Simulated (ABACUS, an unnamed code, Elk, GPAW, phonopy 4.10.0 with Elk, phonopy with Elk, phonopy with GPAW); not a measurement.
The vibrational modes at Γ computed for AgI, space group F-43m.

Method: DFT LDA, all-electron LAPW, scalar-relativistic valence (phonopy 4.10.0 with Elk 11.2.3 (patched)). Run with rgk 7.5, smearing width 0.01 eV, 6×6×6 k-mesh, 1×1×1 supercell, displacement 0.03 Å, n displaced cells 4.

The database entry behind the starting cell differs from later determinations by our own check (about 0.3 % short), so it need not match the best structure at ambient conditions.

No LO-TO term; unit eigenvectors of the mass-weighted matrix. The modes at Γ (shares of kinetic energy by element, %):

| mode | frequency (cm⁻¹) | symmetry | Ag % | I % |
| --- | --- | --- | --- | --- |
| 1 | 0.0 | T2 | 46 | 54 |
| 2 | 0.0 | T2 | 46 | 54 |
| 3 | 0.0 | T2 | 46 | 54 |
| 4 | 120.2 | T2 | 54 | 46 |
| 5 | 120.2 | T2 | 54 | 46 |
| 6 | 120.2 | T2 | 54 | 46 |

Displacements in mode 6 (120.2 cm⁻¹), the largest set to 1:
```
Ag1  0.00  0.00  1.00
I2   0.00  0.00 -0.85
```

Q: What are the main numbers here, and why do they look so?

The highest mode in this list at Γ, 120.2 cm⁻¹, has its largest share on Ag (54 % of the kinetic energy). 2 atoms give 6 modes, of which three are translations at zero and 3 are optical. In the optical mode the centre of mass rests, so Ag takes the share M(I)/(M(Ag) + M(I)) = 54 % of the kinetic energy.

Run time: 2.9 min on 2 threads of Intel Xeon Platinum 8375C at 2.90GHz (Ice Lake), shared host (Elk, forces on displaced supercells, LDA, LAPW, AgI, 2 atoms, k-mesh 6×6×6, supercell 1×1×1).

[Host names and launcher messages were left out of these logs when they were recorded.]

[Logs are printed without paths, hosts, clocks, repeated set-up lines and the standing remarks that a program may print on its own settings, such as how far it seeks lower states.]

[Hosts, paths, dates, database ids (printed as entryN), source tags and the programs' standing remarks are cut or masked in the printed files.]
